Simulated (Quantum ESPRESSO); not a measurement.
Computed results, one entry a study.

**λ and ρ(T) of ZrC (Fm-3m) from pw.x, ph.x and EPW**

Symmetry: Fm-3m, No. 225, cubic system. The conventional cell has a = 4.709 Å, b = 4.709 Å, c = 4.709 Å, α = 90.00°, β = 90.00°, γ = 90.00°. Zr has 6 C at 2.35 Å nearest. C has 6 Zr at 2.35 Å nearest. Farther neighbours are not listed.

```
method                                                                         : DFT PBE, scalar-relativistic, plane waves, PseudoDojo 0.4.1 norm-conserving pseudopotentials
program                                                                        : Quantum ESPRESSO 7.5
settings of one run                                                            : cutoff 1115.7 eV, cold occupations, smearing width 0.2721 eV, n Wannier 10, projections Zr: s;d, C: s;p, frozen window top 2.5 eV over the Fermi level, coarse k mesh 9×9×9, 3×3×3 q-mesh, 9×9×9 k-mesh, fine q mesh 19×19×19, fine mesh 38×38×38, delta width 0 eV; 0 is adaptive, window 0.32 eV, temperatures (150, 200, 273, 300, 400, 500) K
cost                                                                           : 15 runs, 68 min in all on 8 MPI ranks of Arm Neoverse V1, shared host (the runs of this entry)
notes                                                                          : The last refinement of the mesh moved the resistivity by 14 %, so it is not converged, and no rank of the meshes against a measured value means much. Between 150 and 500 K the resistivity rises by a factor of 2.63, against 3.33 for a straight line through the origin; phonon scattering should fall faster than that line on cooling, so the temperature dependence is not converged. The q mesh of ph.x (3×3×3), the k mesh and smearing of the ground state (9×9×9) and EPW’s coarse k mesh (9×9×9) were not varied. Only scattering by harmonic phonons counts; impurities, grain boundaries and thermal expansion are left out, and μ* is typed.
Wannier functions, band error                                                  : 10 functions; 8 meV r.m.s.
coupling constant λ, fine k 26×26×26, q 13×13×13, width 0.05 eV, window 0.3 eV : 0.251
ħω_log                                                                         : 40.8 meV
Tc at μ* = 0.13, Allen–Dynes                                                   : under 1 mK
resistivity at 300 K, 20×20×20                                                 : 32.3 μΩ cm
resistivity at 300 K, 26×26×26                                                 : 23.1 μΩ cm
resistivity at 300 K, 32×32×32                                                 : 26.0 μΩ cm
resistivity at 300 K, 38×38×38                                                 : 22.3 μΩ cm
```

[The logs of pw.x and epw.x are selected lines.]

[Logs are printed without paths, hosts, clocks, repeated set-up lines and the standing remarks that a program may print on its own settings, such as how far it seeks lower states.]

[Hosts, paths, dates, database ids (printed as entryN), source tags and the programs' standing remarks are cut or masked in the printed files.]
